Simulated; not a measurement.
## Simulated XPS, UPS and emission spectra of Cd5B3O9F

Aim: the valence spectrum of Cd5B3O9F from He I to hard X-rays, and which orbitals make each feature. Spin–orbit coupling is left out of the bands throughout.

Main program and level: unnamed code; DFT, PBEsol, plane-wave PAW, default files, scalar-relativistic, in the first sound run; inputs show where later runs differ.

Report form: the programs' logs are mostly left out.

## (1) Set-up

Symmetry: Cm, No. 8, monoclinic system. Conventional cell: a = 8.057 Å, b = 15.966 Å, c = 3.447 Å, α = 90.00°, β = 100.06°, γ = 90.00°. Nearest to Cd lie 6 O at 2.27 to 2.54 Å. Nearest to Cd lie 5 O at 2.25 to 2.31 Å and 1 F at 2.36 Å. Nearest to Cd lie 4 O at 2.24 to 2.35 Å and 2 F at 2.34 to 2.47 Å. Nearest to F lie 4 Cd at 2.34 to 2.47 Å. Nearest to O lie 1 B at 1.36 Å and 3 Cd at 2.25 to 2.54 Å. Nearest to O lie 1 B at 1.39 Å and 2 Cd at 2.24 to 2.28 Å. Farther neighbours and most contacts between anions are not listed.

## (2) Self-consistent run, DOS and bands

The base run gives the projected DOS, from which the spectra are built. The DOS is taken on a denser mesh than the density.

input.yaml

```yaml
crystal:
  lattice:
    - [4.0285, -7.983, 0.0]
    - [4.0285, 7.983, 0.0]
    - [-0.6021197902, 0.0, 3.3940036473]
  atoms:
    - { symbol: Cd, position: [0.34802, 0.69972, 0.5895] }
    - { symbol: Cd, position: [0.69972, 0.34802, 0.5895] }
    - { symbol: Cd, position: [0.02711, 0.26603, 0.9166] }
    - { symbol: Cd, position: [0.26603, 0.02711, 0.9166] }
    - { symbol: Cd, position: [0.7611, 0.7611, 0.2177] }
    - { symbol: F, position: [0.9722, 0.9722, 0.829] }
    - { symbol: O, position: [0.1697, 0.8241, 0.36] }
    - { symbol: O, position: [0.8241, 0.1697, 0.36] }
    - { symbol: O, position: [0.5772, 0.5772, 0.635] }
    - { symbol: O, position: [0.8446, 0.5572, 0.156] }
    - { symbol: O, position: [0.5572, 0.8446, 0.156] }
    - { symbol: O, position: [0.2411, 0.3919, 0.48] }
    - { symbol: O, position: [0.3919, 0.2411, 0.48] }
    - { symbol: O, position: [0.1019, 0.5607, 0.975] }
    - { symbol: O, position: [0.5607, 0.1019, 0.975] }
    - { symbol: B, position: [0.403, 0.403, 0.526] }
    - { symbol: B, position: [0.0365, 0.6455, 0.167] }
    - { symbol: B, position: [0.6455, 0.0365, 0.167] }
kpoints:
  mp_grid: { grid: [4, 4, 6] }
  band_path:
    path:
      - [[0.0, 0.0, 0.0], [-0.5, 0.5, 0.0], [-0.5, 0.5, -0.5], [0.0, 0.0, -0.5], [0.0, 0.0, 0.0]]
      - [[0.0, 0.5, -0.5], [0.0, 0.0, 0.0], [0.0, 0.5, 0.0]]
    npoints: 10
scf:
  occupations: { method: fermi_dirac, width: 0.02 }
  n_extra_bands: 40
hamiltonian:
  xc: pbesol
  pseudopotentials: { kind: paw }
output:
  forces: true
  stress: true
  dos:
    projected:
      site_lists:
        Cd: [0, 1, 2, 3, 4]
        F: [5]
        O: [6, 7, 8, 9, 10, 11, 12, 13, 14]
        B: [15, 16, 17]
    de: 0.05
    e_range: [-36, 12]
    nscf_kmesh: { grid: [6, 6, 12] }
  fatbands: true
  write_density: true
  write_potential: true
  elf: true
  volumetric_format: npy
```

Launch:

```bash
$ dft run input.yaml --threads 4 --pin off --max-ram 12288MiB --backend cpu --events-out ev --progress --plain --runs-dir out
```

It took 2.2 min on 4 threads of Intel Xeon Platinum 8488C (Sapphire Rapids), shared host; peak memory 2.6 GiB; 8.3 min of CPU time.

This step gave:

```yaml
free_energy: -47232.4985 eV
fermi_energy: 8.929 eV
symmetry_operations: 2
pressure: -1.456 GPa
gap_on_the_k_mesh: 1.554 eV
zero_of_energy: valence-band maximum
share_of_occupied_states_in_no_projected_shell: 0.008 of the occupied states in the window
gap_on_the_path: 1.554 eV
least_direct_gap_on_the_path: 1.614 eV
valence_top_on_path: -5.00e-4 eV
```

Electronic bands along the path, in eV, zero at the valence-band maximum; v1 is the highest filled band, c1 the lowest empty one:

| point | v4 | v3 | v2 | v1 | c1 | c2 | c3 | c4 |
| --- | --- | --- | --- | --- | --- | --- | --- | --- |
| Γ | -0.55 | -0.48 | -0.33 | -0.06 | 1.55 | 4.35 | 4.83 | 4.92 |
| halfway | -0.55 | -0.45 | -0.21 | -0.09 | 1.92 | 3.74 | 4.58 | 5.00 |
| Y | -0.58 | -0.40 | -0.12 | -0.12 | 2.68 | 2.87 | 4.43 | 5.02 |
| halfway | -0.69 | -0.36 | -0.19 | -0.01 | 3.65 | 4.02 | 5.00 | 5.37 |
| M | -0.72 | -0.57 | -0.12 | -0.01 | 4.55 | 5.27 | 5.29 | 5.54 |
| halfway | -0.74 | -0.52 | -0.14 | -0.03 | 4.59 | 5.09 | 5.43 | 5.52 |
| A | -0.67 | -0.51 | -0.16 | -0.03 | 4.62 | 5.01 | 5.48 | 5.58 |
| halfway | -0.79 | -0.43 | -0.26 | -0.01 | 3.05 | 4.80 | 5.27 | 5.52 |
| Γ | -0.55 | -0.48 | -0.33 | -0.06 | 1.55 | 4.35 | 4.83 | 4.92 |
| jump to L2 | -0.80 | -0.30 | -0.18 | -0.13 | 4.75 | 5.06 | 5.26 | 5.38 |
| halfway | -0.73 | -0.40 | -0.28 | -0.06 | 3.10 | 4.65 | 5.16 | 5.49 |
| Γ | -0.55 | -0.48 | -0.33 | -0.06 | 1.55 | 4.35 | 4.83 | 4.92 |
| halfway | -0.58 | -0.40 | -0.24 | -0.07 | 2.03 | 4.04 | 4.36 | 4.72 |
| V2 | -0.61 | -0.37 | -0.16 | -0.08 | 2.88 | 3.18 | 4.22 | 4.49 |

Of the projections kept (Cd s, Cd d, F p, O s, O p, B s, B p, not projected), the largest for each band there; the rest of the weight can lie on other orbitals:

| point | v4 | v3 | v2 | v1 | c1 | c2 | c3 | c4 |
| --- | --- | --- | --- | --- | --- | --- | --- | --- |
| Γ | O p 0.87 | O p 0.91 | O p 0.87 | O p 0.92 | Cd s 0.63 | Cd s 0.61 | Cd s 0.40 | Cd s 0.56 |
| Y | O p 0.85 | O p 0.89 | O p 0.88 | O p 0.93 | Cd s 0.56 | Cd s 0.54 | Cd s 0.52 | Cd s 0.54 |
| M | O p 0.86 | O p 0.94 | O p 0.94 | O p 0.90 | Cd s 0.65 | Cd s 0.71 | Cd s 0.70 | Cd s 0.68 |
| A | O p 0.86 | O p 0.93 | O p 0.93 | O p 0.91 | Cd s 0.64 | Cd s 0.70 | Cd s 0.70 | Cd s 0.59 |
| Γ | O p 0.87 | O p 0.91 | O p 0.87 | O p 0.92 | Cd s 0.63 | Cd s 0.61 | Cd s 0.40 | Cd s 0.56 |
| L2 | O p 0.89 | O p 0.92 | O p 0.91 | O p 0.94 | Cd s 0.60 | Cd s 0.70 | Cd s 0.64 | Cd s 0.69 |

The DOS has structure finer than the step of the table below, so its rows give means over 2 eV, whole bins alone (the curve runs from -23.6 to 12.8 eV). Peaks (eV: height): total -17.5: 38.3, -17.1: 47.3, -6.8: 40.6, -6.1: 47.9; Cd 4d -6.5: 31.3, -6.1: 45.1; O 2p -1.6: 11.8, -1.3: 11.1, -0.8: 12.9, -0.1: 13.2; F 2p -6.8: 1.02, -4.4: 1.94, -3.9: 2.84, -3.3: 3.35; B 2p -17.5: 8.16, -17.1: 9.73, 6.4: 2.24, 7.0: 5.52.

* holds the states left over by the projection beside any projected weight of its own. Table of DOS by E, zero at the valence-band maximum; means over each step; 7 of 10 lines; values in states/eV/cell:

| E (eV) | total | Cd 4d | O 2p | F 2p | B 2p | Cd 5s | O 2s |
| --- | --- | --- | --- | --- | --- | --- | --- |
| -22 | 1.000 | 0.00724 | 2.6e-4 | 4.8e-5 | 0.00151 | 0.0271 | 0 |
| -20 | 0.0434 | 9.2e-5 | 0.00156 | 0 | 1.4e-4 | 0.00455 | 0.0286 |
| -18 | 8.95 | 0.0904 | 0.156 | 1.3e-4 | 1.28 | 0.159 | 6.62 |
| -16 | 0.00799 | 9.2e-5 | 5.9e-5 | 0 | 0.00162 | 3.3e-5 | 0.00614 |
| -14 | 0 | 0 | 0 | 0 | 0 | 0 | 0 |
| -12 | 0 | 0 | 0 | 0 | 0 | 0 | 0 |
| -10 | 0 | 0 | 0 | 0 | 0 | 0 | 0 |
| -8 | 3.22 | 1.83 | 1.05 | 0.0415 | 0.0438 | 0.0688 | 0.0698 |
| -6 | 24.5 | 19.8 | 3.33 | 0.389 | 0.411 | 0.322 | 0.146 |
| -4 | 11.8 | 2.09 | 5.72 | 1.87 | 0.918 | 0.501 | 0.476 |
| -2 | 9.81 | 0.791 | 7.65 | 0.508 | 0.246 | 0.237 | 0.153 |
| 0 | 5.63 | 0.390 | 5.03 | 0.0503 | 0.0257 | 0.0289 | 0.0199 |
| 2 | 0.332 | 0.00123 | 0.0490 | 0.00388 | 0.00276 | 0.194 | 0.0526 |
| 4 | 2.25 | 0.00487 | 0.373 | 0.0426 | 0.0917 | 1.35 | 0.177 |
| 6 | 4.36 | 0.00840 | 0.781 | 0.0521 | 0.916 | 1.64 | 0.156 |
| 8 | 5.78 | 0.00745 | 0.642 | 0.0153 | 1.31 | 0.182 | 0.126 |
| 10 | 5.93 | 0.00233 | 0.219 | 0.00755 | 0.321 | 0.0686 | 0.0756 |

This run's widths, added to any smearing of the DOS itself: Gaussian 0.35 eV, Lorentzian 0.2 eV plus 0.08 an eV of depth. The intensity by binding energy, zero at the valence-band maximum; values in % of the maximum within 13 eV:

| binding energy (eV) | 21.2 eV | 150 eV | 600 eV | 1486.7 eV | 5414.7 eV |
| --- | --- | --- | --- | --- | --- |
| -1 | 3.81 | 3.87 | 0.729 | 0.657 | 0.669 |
| 0 | 55.3 | 51.8 | 4.25 | 3.13 | 2.90 |
| 1 | 92.2 | 87.4 | 8.27 | 6.42 | 6.20 |
| 2 | 71.9 | 71.0 | 7.29 | 5.85 | 6.17 |
| 3 | 60.1 | 67.9 | 10.0 | 8.70 | 9.31 |
| 4 | 73.4 | 83.7 | 15.7 | 14.1 | 15.0 |
| 5 | 57.6 | 60.4 | 23.8 | 23.0 | 24.2 |
| 6 | 85.5 | 86.1 | 88.1 | 88.1 | 88.2 |
| 7 | 77.7 | 77.9 | 62.0 | 61.7 | 61.8 |
| 8 | 15.5 | 16.2 | 11.4 | 11.3 | 11.4 |
| 9 | 5.05 | 5.73 | 3.80 | 3.76 | 3.82 |
| 10 | 2.62 | 3.44 | 1.99 | 1.96 | 2.03 |
| 11 | 1.64 | 2.69 | 1.30 | 1.27 | 1.34 |
| 12 | - | 2.56 | 0.983 | 0.951 | 1.05 |
| 13 | - | 2.90 | 0.869 | 0.828 | 0.970 |
| 14 | - | 3.92 | 0.923 | 0.862 | 1.08 |
| 15 | - | 6.59 | 1.26 | 1.16 | 1.56 |
| 16 | - | 15.1 | 2.54 | 2.28 | 3.26 |
| 17 | - | 42.0 | 6.66 | 5.94 | 8.68 |
| 18 | - | 40.1 | 6.28 | 5.59 | 8.22 |
| 19 | - | 29.1 | 4.51 | 4.02 | 5.94 |
| 20 | - | 12.5 | 2.04 | 1.84 | 2.72 |
| 21 | - | 8.93 | 1.58 | 1.46 | 2.21 |
| 22 | - | 11.3 | 2.08 | 1.97 | 3.07 |
| 23 | - | 6.57 | 1.23 | 1.16 | 1.79 |

Maxima picked by a test of local sharpness, so broad peaks and shoulders can be missing; peaks within 0.45 eV of a curve's cut are left out. Valence peaks, by row:

| photon energy (eV) | binding energy (eV) | height (% of the maximum within 13 eV) | main shell | its share (%) |
| --- | --- | --- | --- | --- |
| 21.2 | 6.431 | 100 | Cd 4d | 66.45 |
| 21.2 | 4.131 | 73.97 | O 2p | 67.06 |
| 21.2 | 0.9811 | 92.28 | O 2p | 93.86 |
| 21.2 | 0.2311 | 74.79 | O 2p | 95.9 |
| 150 | 21.98 | 11.27 | F 2s | 74.27 |
| 150 | 17.38 | 47.79 | O 2s | 94.82 |
| 150 | 6.431 | 100 | Cd 4d | 65.68 |
| 150 | 3.981 | 83.73 | O 2p | 53.16 |
| 150 | 0.9811 | 87.44 | O 2p | 91.11 |
| 150 | 0.2311 | 70.03 | O 2p | 94.19 |
| 600 | 17.38 | 7.533 | O 2s | 91.91 |
| 600 | 6.281 | 100 | Cd 4d | 98.51 |
| 1487 | 17.38 | 6.716 | O 2s | 91.21 |
| 1487 | 6.281 | 100 | Cd 4d | 99.15 |
| 5415 | 17.38 | 9.848 | O 2s | 91.83 |
| 5415 | 6.281 | 100 | Cd 4d | 98.67 |

The intensity has structure finer than the step of the table below, so its rows give means over 1 eV, whole bins alone (the curve runs from -23.6 to 1.39 eV). Peaks (eV: height): F K -3.7: 99.9; F K, E along x -3.2: 85.1; F K, E along y -3.4: 95.9; F K, E along z -3.8: 126; O K -6.8: 38.1, -0.9: 99.8, -0.2: 87.7.

Shapes are the site's partial DOS without matrix elements, which overweights lines from ligand s bands. Intensity against emission energy less the core level's binding energy, zero at the valence-band maximum; means over each step; 7 of 12 lines; values in % of the unpolarised maximum:

| emission energy less the core level's binding energy (eV) | F K | F K, E along x | F K, E along y | F K, E along z | O K | O K, E along x | O K, E along y |
| --- | --- | --- | --- | --- | --- | --- | --- |
| -23 | 0.0669 | 0.0698 | 0.0659 | 0.0652 | 0.118 | 0.134 | 0.132 |
| -22 | 0.0753 | 0.0788 | 0.0737 | 0.0735 | 0.153 | 0.177 | 0.175 |
| -21 | 0.0841 | 0.0878 | 0.0831 | 0.0813 | 0.224 | 0.264 | 0.263 |
| -20 | 0.0953 | 0.0994 | 0.0948 | 0.0916 | 0.428 | 0.522 | 0.523 |
| -19 | 0.110 | 0.115 | 0.110 | 0.105 | 0.933 | 1.16 | 1.17 |
| -18 | 0.127 | 0.133 | 0.126 | 0.122 | 0.846 | 1.04 | 1.05 |
| -17 | 0.148 | 0.157 | 0.146 | 0.141 | 0.585 | 0.695 | 0.699 |
| -16 | 0.173 | 0.183 | 0.172 | 0.164 | 0.373 | 0.430 | 0.424 |
| -15 | 0.208 | 0.220 | 0.206 | 0.196 | 0.329 | 0.371 | 0.361 |
| -14 | 0.255 | 0.272 | 0.253 | 0.240 | 0.360 | 0.401 | 0.386 |
| -13 | 0.322 | 0.346 | 0.319 | 0.300 | 0.435 | 0.484 | 0.463 |
| -12 | 0.421 | 0.457 | 0.417 | 0.389 | 0.564 | 0.631 | 0.600 |
| -11 | 0.579 | 0.638 | 0.572 | 0.527 | 0.790 | 0.891 | 0.844 |
| -10 | 0.862 | 0.972 | 0.847 | 0.767 | 1.24 | 1.42 | 1.33 |
| -9 | 1.49 | 1.76 | 1.45 | 1.27 | 2.40 | 2.82 | 2.62 |
| -8 | 3.96 | 5.20 | 3.66 | 3.03 | 8.60 | 10.8 | 9.62 |
| -7 | 16.1 | 20.1 | 15.3 | 12.8 | 32.5 | 37.6 | 36.0 |
| -6 | 16.7 | 19.0 | 17.5 | 13.5 | 25.6 | 28.3 | 28.3 |
| -5 | 32.0 | 37.9 | 36.1 | 21.9 | 40.1 | 48.0 | 42.0 |
| -4 | 85.2 | 75.7 | 80.7 | 99.2 | 53.5 | 56.6 | 54.4 |
| -3 | 74.4 | 69.5 | 70.0 | 83.8 | 47.1 | 43.8 | 40.6 |
| -2 | 24.8 | 24.0 | 27.0 | 23.4 | 71.4 | 63.2 | 63.3 |
| -1 | 10.8 | 9.85 | 13.5 | 9.15 | 91.8 | 74.8 | 88.1 |
| 0 | 3.54 | 3.39 | 4.70 | 2.52 | 51.0 | 55.8 | 60.2 |

Sums over each group's atoms; left-over states aren't shared out by site. Site centres, by row:

| group | element | shell | occupied states | centre of occupied part (eV) | centre up to the window's top (eV) |
| --- | --- | --- | --- | --- | --- |
| Cd | Cd | 5s | 2.698 | -6.377 | 1.946 |
| Cd | Cd | 4d | 49.92 | -6.013 | -6 |
| F | F | 2s | 1.96 | -21.79 | -21.31 |
| F | F | 2p | 5.727 | -3.872 | -3.468 |
| O | O | 2s | 15.04 | -16.21 | -14.39 |
| O | O | 2p | 45.87 | -3.079 | -2.177 |
| B | B | 2s | 1.781 | -14.71 | -2.542 |
| B | B | 2p | 5.847 | -10.06 | -1.256 |

Window up to 12.8 eV. Shell moments, by row:

| element | shell | occupied states an atom | centre of occupied part (eV) | rms width of occupied part (eV) | centre up to the window's top (eV) | rms width up to the window's top (eV) |
| --- | --- | --- | --- | --- | --- | --- |
| B | 2s | 0.5938 | -14.71 | 6.071 | -2.542 | 12.67 |
| B | 2p | 1.949 | -10.06 | 6.537 | -1.256 | 10.12 |
| Cd | 5s | 0.5397 | -6.377 | 5.288 | 1.946 | 6.033 |
| Cd | 5p* | 0.2175 | -3.06 | 2.289 | 9.546 | 3.088 |
| Cd | 4d | 9.984 | -6.013 | 1.474 | -6 | 1.532 |
| F | 2s | 1.96 | -21.79 | 2.273 | -21.31 | 4.149 |
| F | 2p | 5.727 | -3.872 | 1.334 | -3.468 | 2.369 |
| O | 2s | 1.671 | -16.21 | 4.413 | -14.39 | 7.547 |
| O | 2p | 5.097 | -3.079 | 2.511 | -2.177 | 3.809 |

Shapes are the site's partial DOS without matrix elements, which overweights lines from ligand s bands. Emission peaks, by row:

| line | energy (eV) | height (%) |
| --- | --- | --- |
| F K | -6.681 | 21.2 |
| F K | -3.681 | 100 |
| F K, E along x | -6.781 | 24.91 |
| F K, E along x | -3.731 | 83.53 |
| F K, E along x | -3.231 | 85.47 |
| F K, E along y | -6.581 | 21.82 |
| F K, E along y | -3.431 | 95.98 |
| F K, E along z | -6.631 | 18.14 |
| F K, E along z | -3.781 | 126.5 |
| O K | -6.781 | 38.08 |
| O K | -4.231 | 56.66 |
| O K | -0.8811 | 100 |
| O K | -0.1811 | 89.18 |
| O K, E along x | -6.881 | 42.71 |
| O K, E along x | -4.281 | 62.95 |
| O K, E along x | -1.331 | 80.16 |
| O K, E along x | -0.9311 | 81.14 |
| O K, E along x | -0.1311 | 105.2 |
| O K, E along y | -6.831 | 41.92 |
| O K, E along y | -4.281 | 59.09 |
| O K, E along y | -0.8811 | 95.38 |
| O K, E along y | -0.1811 | 108.6 |
| O K, E along z | -6.681 | 31.21 |
| O K, E along z | -3.681 | 52.49 |
| O K, E along z | -0.8311 | 125.1 |
| B K | -17.33 | 100 |
| B K | -6.731 | 52.68 |
| B K | -4.281 | 91.07 |
| B K, E along x | -17.38 | 135 |
| B K, E along x | -6.831 | 48.51 |
| B K, E along x | -4.281 | 76.78 |
| B K, E along y | -17.33 | 130.2 |
| B K, E along y | -6.781 | 49.59 |
| B K, E along y | -4.281 | 86.54 |
| B K, E along z | -17.13 | 37.13 |
| B K, E along z | -6.681 | 61.77 |
| B K, E along z | -3.681 | 132 |

The broadened DOS, unweighted empty DOS has structure finer than the step of the table below, so its rows give means over 0.5 eV, whole bins alone (the curve runs from -0.956 to 12.1 eV). Peaks (eV: height): 5.24: 5.43, 7.04: 7.05, 7.94: 6.17, 11.24: 7.11.

The broadened DOS, unweighted empty DOS by E, zero at the valence-band maximum; means over each step:

| E (eV) | broadened DOS, unweighted empty DOS (states/eV/cell) |
| --- | --- |
| 1.0 | 7.0e-4 |
| 1.5 | 0.0476 |
| 2.0 | 0.271 |
| 2.5 | 0.596 |
| 3.0 | 0.859 |
| 3.5 | 1.27 |
| 4.0 | 2.06 |
| 4.5 | 3.27 |
| 5.0 | 4.72 |
| 5.5 | 4.47 |
| 6.0 | 3.23 |
| 6.5 | 4.50 |
| 7.0 | 6.32 |
| 7.5 | 5.26 |
| 8.0 | 5.80 |
| 8.5 | 5.03 |
| 9.0 | 5.50 |
| 9.5 | 5.66 |
| 10.0 | 6.08 |
| 10.5 | 6.56 |
| 11.0 | 6.89 |
| 11.5 | 6.49 |

ELF in the ac plane of the conventional cell at fractional y = 0.000, with atoms of Cd and F and O and B within 0.2 Å of it. It is the smooth field of the valence electrons, not physical close to the nuclei.

Values, 5 rows by 16 columns, each cell a mean:
```
0.43 0.19 0.29 0.61 0.65 0.36 0.11 0.06 0.05 0.07 0.09 0.06 0.03 0.02 0.10 0.38
0.04 0.10 0.37 0.63 0.59 0.27 0.29 0.45 0.41 0.23 0.25 0.17 0.07 0.02 0.01 0.02
0.37 0.27 0.15 0.21 0.18 0.48 0.71 0.70 0.73 0.09 0.16 0.21 0.08 0.02 0.03 0.19
0.71 0.76 0.39 0.06 0.17 0.70 0.69 0.69 0.68 0.25 0.23 0.13 0.04 0.02 0.21 0.70
0.69 0.71 0.25 0.18 0.22 0.24 0.43 0.43 0.24 0.10 0.06 0.03 0.02 0.04 0.33 0.77
```
Columns run along a (8.1 Å), rows up along c (3.4 Å), edges of the conventional cell, whose origin can differ from the input's. Atoms in or near the plane, at fractional coordinates: Cd at (0.24, 0.78), F at (0.03, 0.17), O at (0.42, 0.36), B at (0.60, 0.47).

Valence density in the ac plane of the conventional cell at fractional y = 0.000, with atoms of Cd and F and O and B within 0.2 Å of it. It is the smooth field of the valence electrons, not physical close to the nuclei.

Ten steps, logarithmic in the rise over the least value, from '0' (0 e/Å³) to '9' (22 e/Å³), each cell a mean:
```
22136886210000000000012
00158997310000000000000
00158986211111111000000
00135653233322221100000
11112222466532222100000
44310012577532221000002
77520012566421110000025
88521112333210000000026
65312443211000000000025
```
Columns run along a (8.1 Å), rows up along c (3.4 Å), edges of the conventional cell, whose origin can differ from the input's. Atoms in or near the plane, at fractional coordinates: Cd at (0.24, 0.78), F at (0.03, 0.17), O at (0.42, 0.36), B at (0.60, 0.47).

Electrostatic potential energy in the ac plane of the conventional cell at fractional y = 0.000, with atoms of Cd and F and O and B within 0.2 Å of it. With pseudopotentials it is smooth inside the atoms' cores, unlike the true potential.

Ten even steps from '0' (-38 eV) to '9' (14 eV), each cell a mean:
```
99864444799999999999999
99853234699999999999999
99853335799987689999999
99865457887861148999999
99987788621420038999999
76899998300240169999999
11599999412676789999995
00599888878999999999992
24887656899999999999995
```
Columns run along a (8.1 Å; values clipped at the 3rd and 97th percentile), rows up along c (3.4 Å), edges of the conventional cell, whose origin can differ from the input's. Atoms in or near the plane, at fractional coordinates: Cd at (0.24, 0.78), F at (0.03, 0.17), O at (0.42, 0.36), B at (0.60, 0.47).

The spectra weight each projected shell by its atomic cross section (Dirac–Hartree–Slater) and angular factor, for unpolarised light with the analyser at 54.7° from the beam. Broadening, on top of any smearing of the DOS itself: a Gaussian of 0.35 eV and a Lorentzian of 0.2 eV plus 0.08 times the binding energy (full widths), Fermi edge at 77 K. Curves are cut 10 eV under the photon energy, above any shell that the free atom's threshold puts out of reach, or at the lower edge of the window: 11.2 eV at 21.2 eV, 23.6 eV at 150 eV, 23.6 eV at 600 eV, 23.6 eV at 1486.7 eV and 23.6 eV at 5414.7 eV. A star in tables and legends marks shells that hold the states left over by the projection (0.8 % of the filled ones), a stand-in for orbitals that the files don't project on. Dipole terms alone, which is rough above 3 keV; no background, satellites or final-state effects.

How the area divides among the shells (%):

| shell | 21.2 eV | 150 eV | 600 eV | 1486.7 eV | 5414.7 eV |
| --- | --- | --- | --- | --- | --- |
| B 2p | 2.8 | 0.4 | 0.0 | 0.0 | 0.0 |
| Cd 5s | 0.0 | 0.3 | 0.3 | 0.7 | 3.0 |
| Cd 4d | 25.2 | 18.7 | 81.3 | 85.6 | 80.0 |
| F 2s | 0.0 | 3.3 | 1.8 | 1.8 | 2.7 |
| F 2p | 6.1 | 9.0 | 1.2 | 0.5 | 0.2 |
| O 2s | 0.0 | 22.0 | 10.1 | 9.3 | 12.9 |
| O 2p | 65.5 | 45.3 | 5.0 | 1.9 | 0.7 |

At this level the gap is 1.55 eV on the path.

(Part 1 of 2 ends here.)

[Logs are printed without paths, hosts, clocks, repeated set-up lines and the standing remarks that a program may print on its own settings, such as how far it seeks lower states.]

[Hosts, paths, dates, database ids (printed as entryN), source tags and the programs' standing remarks are cut or masked in the printed files.]

[Maps of the electrostatic potential energy from the program leave out the sawtooth potential of an applied field or a dipole correction, so their vacuum need not be flat; work functions include it.]

[Peak lists hold at most the 14 tallest peaks of each spectrum; further lines can be left out.]
